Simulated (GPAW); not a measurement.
Two runs on PbI2 (P-3m1).

```cif
data_structure
_symmetry_space_group_name_H-M 'P 1'
_symmetry_Int_Tables_number 1
_cell_length_a 4.5550
_cell_length_b 4.5550
_cell_length_c 6.9770
_cell_angle_alpha 90.000
_cell_angle_beta 90.000
_cell_angle_gamma 120.000
_cell_volume 125.36
loop_
_atom_site_label
_atom_site_type_symbol
_atom_site_fract_x
_atom_site_fract_y
_atom_site_fract_z
_atom_site_occupancy
Pb1 Pb 0.00000 0.00000 0.00000 1
I2 I 0.33333 0.66667 0.26500 1
I3 I 0.66667 0.33333 0.73500 1
```

The cell and positions come from the Crystallography Open Database and are kept as given unless a step says otherwise. Spin-orbit coupling is left out unless a run names it.

The first (GPAW, G0W0 on PBE, PAW, 3×3×4 mesh, 284 bands, screening to 100 eV, Godby-Needs plasmon pole) moved the gap on the mesh from 2.20 eV to 3.05 eV.

**Question.** What gap does the second give (GPAW, G0W0 with rALDA vertex on PBE, PAW, 3×3×4 mesh, 132 bands, screening to 60 eV, Godby-Needs plasmon pole)?

3.05 eV, that is −0.0001 eV from the first. 

These stock PAW sets were not made for GW; the filled d or f shell of I lies in the frozen core, which bears on start and correction.

In the G0W0 with rALDA vertex run levels were corrected at 2 k points alone, so a gap called «on the mesh» is the least over those, and an edge elsewhere would be missed.

Measured cost of this study's runs, whether or not they are used above (GPAW, PBE, PbI2, 3 atoms, k-mesh 3×3×4, cutoff 450 eV), all on 4 MPI ranks of Arm Neoverse V2, shared host:

| run | bands | screening cutoff | frequencies | wall time |
| --- | --- | --- | --- | --- |
| states at fixed density | 294 | – | – | 56 s |
| GW | 284 | 100 eV | plasmon pole | 12 min |
| GW | 132 | 60 eV | plasmon pole | 2.6 min |

Each time is that of one step. Some steps read the files of earlier runs, which need not all be listed here.

[Paths, hosts, dates, memory and timing lines, banners, echoed tables and standing remarks are left out of the program output.]

[Logs are printed without paths, hosts, clocks, repeated set-up lines and the standing remarks that a program may print on its own settings, such as how far it seeks lower states.]

[Runs of the session that timed out or met a known fault of the program may be left out.]

[Hosts, paths, dates, database ids (printed as entryN), source tags and the programs' standing remarks are cut or masked in the printed files.]
